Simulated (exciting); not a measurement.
# CaCl2 (Hydrophilite): the Cl L₂,₃ edge from the Bethe–Salpeter equation, part 2 of 3

Wanted: the near-edge spectrum and the bound core excitons at the Cl L₂,₃ edge of CaCl2 (Hydrophilite).

exciting sodium; X-ray absorption, core-level Bethe-Salpeter equation, exchange and statically screened direct term, Tamm-Dancoff, all-electron LAPW+lo LDA.

So far. Step 3 (A richer basis for the empty states): Against the first ground state the total energy moves by -19 meV an atom and the gap by -0.01 eV.

The database entry behind the starting cell differs from later determinations by our own check (axes up to 0.7 % off later determinations), so it need not match the best structure at ambient conditions.

## Step 4: Screening, kernels and BSE for Cl atom 3

The absorber has nearest neighbours 1 Ca at 2.70 Å and 2 Ca at 2.77 Å (site symmetry m).

File input.xml:

```
<input>
  <title>CaCl2</title>
  <structure speciespath="." autormt="false" epslat="1.0e-5">
    <crystal>
      <basevect>11.7918910155 0.0000000000 0.0000000000</basevect>
      <basevect>0.0000000000 12.1509389791 0.0000000000</basevect>
      <basevect>0.0000000000 0.0000000000 7.9368497220</basevect>
    </crystal>
    <species speciesfile="Ca.xml" rmt="2.464">
      <atom coord="0.5000000000 0.5000000000 0.5000000000"/>
      <atom coord="0.0000000000 0.0000000000 0.0000000000"/>
    </species>
    <species speciesfile="Cl.xml" rmt="2.300">
      <atom coord="0.2250000000 0.8250000000 0.5000000000"/>
      <atom coord="0.7750000000 0.1750000000 0.5000000000"/>
      <atom coord="0.7250000000 0.6750000000 0.0000000000"/>
      <atom coord="0.2750000000 0.3250000000 0.0000000000"/>
    </species>
  </structure>
  <groundstate do="skip" xctype="LDA_PW" ngridk="3 2 4" rgkmax="7" gmaxvr="14" nempty="8" swidth="0.001" maxscl="100" epsengy="1e-5"/>
  <xs xstype="BSE" ngridk="2 2 3" ngridq="2 2 3" vkloff="0.097 0.273 0.493" rgkmax="7" nempty="69" gqmax="3" lmaxapwwf="5" lmaxemat="3" broad="0.01654" tevout="true">
    <energywindow intv="6.438 8.117" points="456"/>
    <screening screentype="full" nempty="105"/>
    <BSE xas="true" xasspecies="2" xasatom="1" xasedge="L23" bsetype="singlet" nstlxas="1 65"/>
    <qpointset>
      <qpoint>0 0 0</qpoint>
    </qpointset>
    <plan>
      <doonly task="xsgeneigvec"/>
      <doonly task="writepmatxs"/>
      <doonly task="scrgeneigvec"/>
      <doonly task="scrwritepmat"/>
      <doonly task="screen"/>
      <doonly task="scrcoulint"/>
    </plan>
  </xs>
</input>
```

File input.xml for the exchange start (cutoff and plan only):

```
  gqmax="2.5"
  <plan>
    <doonly task="exccoulint"/>
  </plan>
```

File input.xml for the last start (plan only):

```
  <plan>
    <doonly task="bse"/>
  </plan>
```

Run with:

```bash
> OMP_NUM_THREADS=1 mpirun -n 2 exciting
> OMP_NUM_THREADS=1 mpirun -n 2 exciting
> OMP_NUM_THREADS=2 exciting
```

Numbers of over 12 decimals in the logs are rounded to 6 here.

Output:

```text
| EXCITING SODIUM started for task xsgeneigvec ( 301)                          =
One-shot GS runs for BSE calculations
One-shot GS runs for k+qmt/2 grids
Info(xsgeneigvec): Generating eigenvectors for Q-point      1
Info(xsgeneigvec): Generation of eigenvectors finished
| EXCITING SODIUM started for task writepmatxs ( 320)                          =
Info(writepmatxs): Momentum matrix elements finished
| EXCITING SODIUM started for task scrgeneigvec ( 401)                         =
One-shot GS runs for BSE calculations
One-shot GS runs for k+qmt/2 grids
Info(xsgeneigvec): Generating eigenvectors for Q-point      1
Using screening GS parameters.
Info(xsgeneigvec): Generation of eigenvectors finished
| EXCITING SODIUM started for task scrwritepmat ( 420)                         =
Info(writepmatxs): Momentum matrix elements finished
Info(scrwritepmat): Momentum matrix elements for screening finished
| EXCITING SODIUM started for task screen ( 430)                               =
Info(screenlauncher): Calculating screening for unshifted q-grid.
Info(screenlauncher): Number of q points:       8
Info(screenlauncher): lowest (partially)  unoccupied state:     25
Info(screenlauncher): highest (partially) occupied state  :     24
Info(screenlauncher): number of occupied states considered:   24
Info(screenlauncher): number of unoccupied states considered:  106
Info(screenlauncher): Starting loop over q-points
Info(screenlauncher): Screening for unshifted q-grid finished
Info(screenlauncher): Screening finished
| EXCITING SODIUM started for task scrcoulint ( 440)                           =
Info(scrcoulintlauncher): Setting up screened Coulomb interaction matrix W.
Info(scrcoulintlauncher): Using momentum transfer vectors from list :   1 to  1
Info(scrcoulintlauncher): Calculating screened Coulomb interaction matrix W
Info(scrcoulintlauncher): Momentum transfer list index: iqmt=  1
Info(scrcoulintlauncher): Momentum transfer: vqmtl=   0.000   0.000   0.000
Info(scrcoulintlauncher): Calculating RR block of W
Info(scrcoulint): Inspecting occupations...
Info(setranges_modxs): Number of non-reduced k-points:       12
Info(setranges_modxs): Number of states considered:       94
Info(setranges_modxs): Number of (partially) occupied states:       10
Info(setranges_modxs): Highest (partially) occupied states:       24
Info(setranges_modxs): Number of (partially) unoccupied states:       70
Info(setranges_modxs): Lowest (partially) unoccupied states:       25
Info(scrcoulint): Selecting transitions...
Info(select_transitions): Inspecting transitions in the  band interval:
  lowest occupied state:   5
  highest occupied state:  10
  lowest unoccupied state:  25
  highest unoccupied state:  89
  Opening gap with a scissor of:      0.000/H      0.000/eV
Info(select_transitions): Number of participating transitions:    4680
Info(scrcoulint): Size of file SCCLI will be about     0.176784 GB
Info(scrcoulint): Using q-grid
Info(scrcoulint): Number of reduced q-points:      8
Info(scrcoulint): Number of non-reduced q-points:     12
Info(scrcoulint): Calculating W(G1,G2,qr) fourier coefficients
Info(scrcoulint): Calculating W matrix elements
Info(scrcoulintlauncher): Screened coulomb interaction finished for iqmt=   1
| EXCITING SODIUM started for task exccoulint ( 441)                           =
Info(exccoulintlauncher): Setting up exchange interaction matrix V.
Info(exccoulintlauncher): Using momentum transfer vectors from list :   1 to  1
Info(exccoulintlauncher):Calculating exchange interaction matrix V
Info(exccoulintlauncher): Momentum transfer list index: iqmt=  1
Info(exccoulintlauncher): Momentum transfer: vqmtl=   0.000   0.000   0.000
Info(exccoulintlauncher): Calculating RR block of V
Info(exccoulint): Inspecting occupations...
Info(setranges_modxs): Number of non-reduced k-points:       12
Info(setranges_modxs): Number of states considered:       94
Info(setranges_modxs): Number of (partially) occupied states:       10
Info(setranges_modxs): Highest (partially) occupied states:       24
Info(setranges_modxs): Number of (partially) unoccupied states:       70
Info(setranges_modxs): Lowest (partially) unoccupied states:       25
Info(exccoulint): Selecting transitions...
Info(select_transitions): Inspecting transitions in the  band interval:
  lowest occupied state:   5
  highest occupied state:  10
  lowest unoccupied state:  25
  highest unoccupied state:  89
  Opening gap with a scissor of:      0.000/H      0.000/eV
Info(select_transitions): Number of participating transitions:    4680
Info(exccoulint): Size of file EXCLI will be about     0.176784 GB
Info(exccoulint): Generating plane wave matrix elements for momentum transfer iqmt=   1
  Timing (in seconds)	   :    1941.301
Info(exccoulint): Generating V matrix elements
Info(exccoulint): Zeroing Coulomb potential at G+qmt index:  1
Info(exccoulintlauncher): Exchange interaction finished for iqmt=   1
| EXCITING SODIUM started for task bse ( 445)                                  =
Info(bselauncher): Init time:    0.610145
Info(bselauncher): Setting up and diagonalizing BSE Hamiltonian.
Info(bselauncher): Using momentum transfer vectors from list :   1 to  1
Info(bselauncher): Distributing qmt-points over   1 processes.
Info(bselauncher): BSE type: singlet
Info(bselauncher): Momentum transfer list index: iqmt=  1
Info(bselauncher): Momentum transfer: vqmtl=   0.000   0.000   0.000
Info(bse): Inspecting occupations...
Info(setranges_modxs): Number of non-reduced k-points:       12
Info(setranges_modxs): Number of states considered:       94
Info(setranges_modxs): Number of (partially) occupied states:       10
Info(setranges_modxs): Highest (partially) occupied states:       24
Info(setranges_modxs): Number of (partially) unoccupied states:       70
Info(setranges_modxs): Lowest (partially) unoccupied states:       25
Info(select_transitions): Inspecting transitions in the  band interval:
  lowest occupied state:   5
  highest occupied state:  10
  lowest unoccupied state:  25
  highest unoccupied state:  89
  Opening gap with a scissor of:      0.000/H      0.000/eV
Info(select_transitions): Number of participating transitions:    4680
Info(bse): Selecting transitions...
Info(bse):bsegap (eV):   187.517278
Info(bse): Assembling BSE matrix
  RR/RA blocks of global BSE-Hamiltonian:
  Size of the Hamiltonian:    4680
  Number of k-points:      12
  Distributing matrix to   1 processes
  Local matrix shape   4680 x  4680
Info(bse): max local RAM needed for BSE matrices ~     0.326371 GB
Info(setup_bse_block): Setting up RR part of hamiltonian
Info(setup_bse_block): Singlet spin state
Info(bse): Diagonalizing RR Hamiltonian (TDA)
Info(bse): Invoking Lapack routine ZHEEVR
      4680 eigen solutions found in the interval:
         i1=       1 i2=    4680
Info(bse): Writing excition energies and oscillator strengths to text file.
Info(makespectrum_dist): Making spectrum using formula for coupling with time reversed AR basis.
Info(makespectrum_dist): Using formalism for vanishing momentum transfer.
Info(writederived): Writing quantities derived from the macroscopic dielectric function.
Info(bselauncher): Spectrum finished for iqmt=  1
Info(bselauncher): All done for BSE type singlet
```

It took 40 min on 2 MPI ranks of Arm Neoverse V2, shared host.

Wall time by task: xsgeneigvec 6 s, writepmatxs 5.8 s, scrgeneigvec 5.8 s, scrwritepmat 4.1 s, screen 2.8 min, scrcoulint 3.2 min, exccoulint 32 min, bse 70 s.

The Cl L₂,₃ spectrum of Cl atom 3 (energy from the Kohn–Sham onset, core level to the lowest empty state found on the meshes used, 187.18 eV; the ground-state mesh sets it, and the shifted mesh has its lowest transition 0.34 eV above it; Im ε scaled to the maximum of the singlet run; cut below the end of the band set):

| E (eV) | isotropic | ε ∥ a | ε ∥ b | ε ∥ c |
| --- | --- | --- | --- | --- |
| -4.5 | 0.02 | 0.02 | 0.02 | 0.02 |
| -4.0 | 0.03 | 0.03 | 0.03 | 0.03 |
| -3.5 | 0.04 | 0.04 | 0.04 | 0.04 |
| -3.0 | 0.05 | 0.05 | 0.05 | 0.05 |
| -2.5 | 0.08 | 0.08 | 0.08 | 0.08 |
| -2.0 | 0.16 | 0.16 | 0.16 | 0.16 |
| -1.5 | 0.38 | 0.38 | 0.39 | 0.36 |
| -1.0 | 0.38 | 0.39 | 0.39 | 0.35 |
| -0.5 | 0.28 | 0.29 | 0.28 | 0.28 |
| 0.0 | 0.35 | 0.36 | 0.35 | 0.36 |
| 0.5 | 0.42 | 0.41 | 0.43 | 0.42 |
| 1.0 | 0.35 | 0.33 | 0.34 | 0.37 |
| 1.5 | 0.39 | 0.39 | 0.38 | 0.40 |
| 2.0 | 0.48 | 0.48 | 0.48 | 0.46 |
| 2.5 | 0.47 | 0.46 | 0.46 | 0.49 |
| 3.0 | 0.57 | 0.56 | 0.54 | 0.62 |
| 3.5 | 0.76 | 0.74 | 0.75 | 0.78 |
| 4.0 | 0.76 | 0.77 | 0.78 | 0.73 |
| 4.5 | 0.69 | 0.70 | 0.69 | 0.69 |
| 5.0 | 0.73 | 0.73 | 0.75 | 0.71 |
| 5.5 | 0.78 | 0.77 | 0.82 | 0.75 |
| 6.0 | 0.82 | 0.79 | 0.81 | 0.86 |
| 6.5 | 0.83 | 0.85 | 0.79 | 0.83 |
| 7.0 | 0.88 | 0.96 | 0.85 | 0.82 |
| 7.5 | 0.92 | 0.89 | 0.96 | 0.89 |
| 8.0 | 1.00 | 0.94 | 1.04 | 1.01 |
| 8.5 | 0.91 | 0.95 | 0.89 | 0.89 |
| 9.0 | 0.83 | 0.86 | 0.82 | 0.80 |
| 9.5 | 0.82 | 0.78 | 0.85 | 0.83 |
| 10.0 | 0.74 | 0.71 | 0.75 | 0.75 |
| 10.5 | 0.64 | 0.66 | 0.63 | 0.63 |
| 11.0 | 0.57 | 0.59 | 0.56 | 0.58 |
| 11.5 | 0.60 | 0.61 | 0.59 | 0.59 |
| 12.0 | 0.61 | 0.62 | 0.61 | 0.60 |
| 12.5 | 0.58 | 0.59 | 0.58 | 0.57 |
| 13.0 | 0.58 | 0.57 | 0.58 | 0.61 |
| 13.5 | 0.59 | 0.56 | 0.57 | 0.63 |
| 14.0 | 0.56 | 0.53 | 0.57 | 0.59 |
| 14.5 | 0.53 | 0.53 | 0.53 | 0.53 |
| 15.0 | 0.49 | 0.50 | 0.48 | 0.48 |
| 15.5 | 0.44 | 0.44 | 0.45 | 0.43 |
| 16.0 | 0.44 | 0.46 | 0.45 | 0.41 |
| 16.5 | 0.44 | 0.47 | 0.44 | 0.41 |
| 17.0 | 0.44 | 0.46 | 0.45 | 0.42 |
| 17.5 | 0.43 | 0.44 | 0.45 | 0.40 |
| 18.0 | 0.42 | 0.43 | 0.44 | 0.40 |

Maxima (height): -1.3 eV (0.44), 0.4 eV (0.43), 2.1 eV (0.48), 3.7 eV (0.79), 8.0 eV (1.00), 11.8 eV (0.62) and 13.3 eV (0.60).

The Hamiltonian has 4680 rows. The lowest groups of eigenvalues and the brightest ones, on the scale above (the program counts from the shifted mesh's onset, 0.34 eV higher). Core spinors bring spin-forbidden partners, so dark means forbidden by spin or by symmetry, and the shifted mesh splits states that symmetry would keep together:

| energy (eV) | states within 10 meV | relative strength |
| --- | --- | --- |
| -1.531 | 2 | 0.25 |
| -1.517 | 2 | 0.13 |
| -1.316 | 4 | 0.35 |
| -1.280 | 3 | 0.28 |
| -1.269 | 5 | 1.00 |
| -1.030 | 4 | 0.20 |
| 0.420 | 4 | 0.62 |
| 3.106 | 6 | 0.35 |
| 3.462 | 3 | 0.51 |
| 3.672 | 6 | 0.40 |
| 8.170 | 8 | 0.51 |

## Step 5: Independent particles

Changes to input.xml since step 4:

```diff
@@ -23,3 +23,3 @@
     <screening screentype="full" nempty="105"/>
-    <BSE xas="true" xasspecies="2" xasatom="1" xasedge="L23" bsetype="singlet" nstlxas="1 65"/>
+    <BSE xas="true" xasspecies="2" xasatom="1" xasedge="L23" bsetype="IP" nstlxas="1 65"/>
     <qpointset>
@@ -28,8 +28,3 @@
     <plan>
-      <doonly task="xsgeneigvec"/>
-      <doonly task="writepmatxs"/>
-      <doonly task="scrgeneigvec"/>
-      <doonly task="scrwritepmat"/>
-      <doonly task="screen"/>
-      <doonly task="scrcoulint"/>
+      <doonly task="bse"/>
     </plan>
```

Run with:

```bash
> OMP_NUM_THREADS=2 exciting
```

Output:

```text
| EXCITING SODIUM started for task bse ( 445)                                  =
Info(bselauncher): Init time:    0.609475
Info(bselauncher): Setting up and diagonalizing BSE Hamiltonian.
Info(bselauncher): Using momentum transfer vectors from list :   1 to  1
Info(bselauncher): Distributing qmt-points over   1 processes.
Info(bselauncher): BSE type: IP
Info(bselauncher): Momentum transfer list index: iqmt=  1
Info(bselauncher): Momentum transfer: vqmtl=   0.000   0.000   0.000
Info(bse): Inspecting occupations...
Info(setranges_modxs): Number of non-reduced k-points:       12
[...]
highest unoccupied state:  89
  Opening gap with a scissor of:      0.000/H      0.000/eV
Info(select_transitions): Number of participating transitions:    4680
Info(bse): Selecting transitions...
Info(bse):bsegap (eV):   187.517278
Info(bse): IP requested, nothing much to do
Info(bse): Writing excition energies and oscillator strengths to text file.
Info(makespectrum_dist): Making spectrum using formula for coupling with time reversed AR basis.
Info(makespectrum_dist): Using formalism for vanishing momentum transfer.
Info(writederived): Writing quantities derived from the macroscopic dielectric function.
Info(bselauncher): Spectrum finished for iqmt=  1
Info(bselauncher): All done for BSE type IP
```

Elapsed: 1.5 s, on 2 threads.

Maxima (height): 9.9 eV (0.77), 11.6 eV (0.93), 13.3 eV (0.83), 15.7 eV (0.89) and 18.0 eV (0.78); 1 lower ones aren't listed. Against the singlet run the r.m.s. difference is 59 %. Moving the earlier curve by +6.2 eV leaves 18 %. The highest maximum lies at 11.6 eV (0.93), against 8.0 eV (1.00).

## Step 6: Exchange alone

Changes to input.xml since step 5:

```diff
@@ -23,3 +23,3 @@
     <screening screentype="full" nempty="105"/>
-    <BSE xas="true" xasspecies="2" xasatom="1" xasedge="L23" bsetype="IP" nstlxas="1 65"/>
+    <BSE xas="true" xasspecies="2" xasatom="1" xasedge="L23" bsetype="RPA" nstlxas="1 65"/>
     <qpointset>
```

Run with:

```bash
> OMP_NUM_THREADS=2 exciting
```

Output:

```text
| EXCITING SODIUM started for task bse ( 445)                                  =
Info(bselauncher): Init time:    0.606432
Info(bselauncher): Setting up and diagonalizing BSE Hamiltonian.
Info(bselauncher): Using momentum transfer vectors from list :   1 to  1
Info(bselauncher): Distributing qmt-points over   1 processes.
Info(bselauncher): BSE type: RPA
Info(bselauncher): Momentum transfer list index: iqmt=  1
Info(bselauncher): Momentum transfer: vqmtl=   0.000   0.000   0.000
Info(bse): Inspecting occupations...
Info(setranges_modxs): Number of non-reduced k-points:       12
[...]
Info(setup_bse_block): Setting up RR part of hamiltonian
Info(setup_bse_block): Using RPA approximation
Info(bse): Diagonalizing RR Hamiltonian (TDA)
Info(bse): Invoking Lapack routine ZHEEVR
      4680 eigen solutions found in the interval:
         i1=       1 i2=    4680
Info(bse): Writing excition energies and oscillator strengths to text file.
Info(makespectrum_dist): Making spectrum using formula for coupling with time reversed AR basis.
Info(makespectrum_dist): Using formalism for vanishing momentum transfer.
Info(writederived): Writing quantities derived from the macroscopic dielectric function.
Info(bselauncher): Spectrum finished for iqmt=  1
Info(bselauncher): All done for BSE type RPA
```

It took 70 s on 2 threads.

Maxima (height): 9.9 eV (0.72), 11.7 eV (0.90), 13.4 eV (0.81), 15.7 eV (0.89) and 18.0 eV (0.80); 1 lower ones aren't listed. The spectrum differs from the independent-particle run by 4 % r.m.s.

## Step 7: Direct term alone

Changes to input.xml since step 6:

```diff
@@ -23,3 +23,3 @@
     <screening screentype="full" nempty="105"/>
-    <BSE xas="true" xasspecies="2" xasatom="1" xasedge="L23" bsetype="RPA" nstlxas="1 65"/>
+    <BSE xas="true" xasspecies="2" xasatom="1" xasedge="L23" bsetype="triplet" nstlxas="1 65"/>
     <qpointset>
```

Run with:

```bash
> OMP_NUM_THREADS=2 exciting
```

Output:

```text
| EXCITING SODIUM started for task bse ( 445)                                  =
Info(bselauncher): Init time:    0.608091
Info(bselauncher): Setting up and diagonalizing BSE Hamiltonian.
Info(bselauncher): Using momentum transfer vectors from list :   1 to  1
Info(bselauncher): Distributing qmt-points over   1 processes.
Info(bselauncher): BSE type: triplet
Info(bselauncher): Momentum transfer list index: iqmt=  1
Info(bselauncher): Momentum transfer: vqmtl=   0.000   0.000   0.000
Info(bse): Inspecting occupations...
[...]
Info(setup_bse_block): Setting up RR part of hamiltonian
Info(setup_bse_block): Triplet spin state
Info(bse): Diagonalizing RR Hamiltonian (TDA)
Info(bse): Invoking Lapack routine ZHEEVR
      4680 eigen solutions found in the interval:
         i1=       1 i2=    4680
Info(bse): Writing excition energies and oscillator strengths to text file.
Info(makespectrum_dist): Making spectrum using formula for coupling with time reversed AR basis.
Info(makespectrum_dist): Using formalism for vanishing momentum transfer.
Info(writederived): Writing quantities derived from the macroscopic dielectric function.
Info(bselauncher): Spectrum finished for iqmt=  1
Info(bselauncher): All done for BSE type triplet
```

The job ended after 72 s (2 threads).

Maxima (height): 2.1 eV (0.52), 3.7 eV (0.84), 7.9 eV (1.00), 11.8 eV (0.60) and 13.3 eV (0.57); 2 lower ones aren't listed. The spectrum differs from the singlet run by 5 % r.m.s.

## Step 8: Broadening

Changed against the first singlet run: half width (eV) from 0.45 to 1.35.

Changes to input.xml since step 7:

```diff
@@ -20,6 +20,6 @@
   <groundstate do="skip" xctype="LDA_PW" ngridk="3 2 4" rgkmax="7" gmaxvr="14" nempty="8" swidth="0.001" maxscl="100" epsengy="1e-5"/>
-  <xs xstype="BSE" ngridk="2 2 3" ngridq="2 2 3" vkloff="0.097 0.273 0.493" rgkmax="7" nempty="69" gqmax="3" lmaxapwwf="5" lmaxemat="3" broad="0.01654" tevout="true">
+  <xs xstype="BSE" ngridk="2 2 3" ngridq="2 2 3" vkloff="0.097 0.273 0.493" rgkmax="7" nempty="69" gqmax="3" lmaxapwwf="5" lmaxemat="3" broad="0.04961" tevout="true">
     <energywindow intv="6.438 8.117" points="456"/>
     <screening screentype="full" nempty="105"/>
-    <BSE xas="true" xasspecies="2" xasatom="1" xasedge="L23" bsetype="triplet" nstlxas="1 65"/>
+    <BSE xas="true" xasspecies="2" xasatom="1" xasedge="L23" bsetype="singlet" nstlxas="1 65"/>
     <qpointset>
```

Run with:

```bash
> OMP_NUM_THREADS=2 exciting
```

Output:

```text
| EXCITING SODIUM started for task bse ( 445)                                  =
Info(bselauncher): Init time:    0.610589
Info(bselauncher): Setting up and diagonalizing BSE Hamiltonian.
Info(bselauncher): Using momentum transfer vectors from list :   1 to  1
Info(bselauncher): Distributing qmt-points over   1 processes.
Info(bselauncher): BSE type: singlet
Info(bselauncher): Momentum transfer list index: iqmt=  1
Info(bselauncher): Momentum transfer: vqmtl=   0.000   0.000   0.000
Info(bse): Inspecting occupations...
[...]
Info(setup_bse_block): Setting up RR part of hamiltonian
Info(setup_bse_block): Singlet spin state
Info(bse): Diagonalizing RR Hamiltonian (TDA)
Info(bse): Invoking Lapack routine ZHEEVR
      4680 eigen solutions found in the interval:
         i1=       1 i2=    4680
Info(bse): Writing excition energies and oscillator strengths to text file.
Info(makespectrum_dist): Making spectrum using formula for coupling with time reversed AR basis.
Info(makespectrum_dist): Using formalism for vanishing momentum transfer.
Info(writederived): Writing quantities derived from the macroscopic dielectric function.
Info(bselauncher): Spectrum finished for iqmt=  1
Info(bselauncher): All done for BSE type singlet
```

Wall time 75 s (2 threads).

The spectrum differs from the singlet run by 12 % r.m.s. The highest maximum lies at 7.8 eV (0.80), against 8.0 eV (1.00). Only the width of each line changes; the area stays. A table step wider than the lines misses their tops.

| E (eV) | first run | this run |
| --- | --- | --- |
| -10.0 | 0.01 | 0.02 |
| -9.0 | 0.01 | 0.03 |
| -8.0 | 0.01 | 0.03 |
| -7.0 | 0.01 | 0.04 |
| -6.0 | 0.02 | 0.04 |
| -5.0 | 0.02 | 0.06 |
| -4.0 | 0.03 | 0.08 |
| -3.0 | 0.05 | 0.12 |
| -2.0 | 0.16 | 0.21 |
| -1.0 | 0.38 | 0.30 |
| 0.0 | 0.35 | 0.34 |
| 1.0 | 0.35 | 0.39 |
| 2.0 | 0.48 | 0.46 |
| 3.0 | 0.57 | 0.55 |
| 4.0 | 0.76 | 0.64 |
| 5.0 | 0.73 | 0.68 |
| 6.0 | 0.82 | 0.73 |
| 7.0 | 0.88 | 0.78 |
| 8.0 | 1.00 | 0.80 |
| 9.0 | 0.83 | 0.75 |
| 10.0 | 0.74 | 0.68 |
| 11.0 | 0.57 | 0.61 |
| 12.0 | 0.61 | 0.58 |
| 13.0 | 0.58 | 0.55 |
| 14.0 | 0.56 | 0.52 |
| 15.0 | 0.49 | 0.47 |
| 16.0 | 0.44 | 0.44 |
| 17.0 | 0.44 | 0.41 |
| 18.0 | 0.42 | 0.38 |

(Part 2 of 3 ends here.)

[Banner, clock and machine lines of the logs are left out without a mark of their own.]

[Logs are printed without paths, hosts, clocks, repeated set-up lines and the standing remarks that a program may print on its own settings, such as how far it seeks lower states.]

[Hosts, paths, dates, database ids (printed as entryN), source tags and the programs' standing remarks are cut or masked in the printed files.]
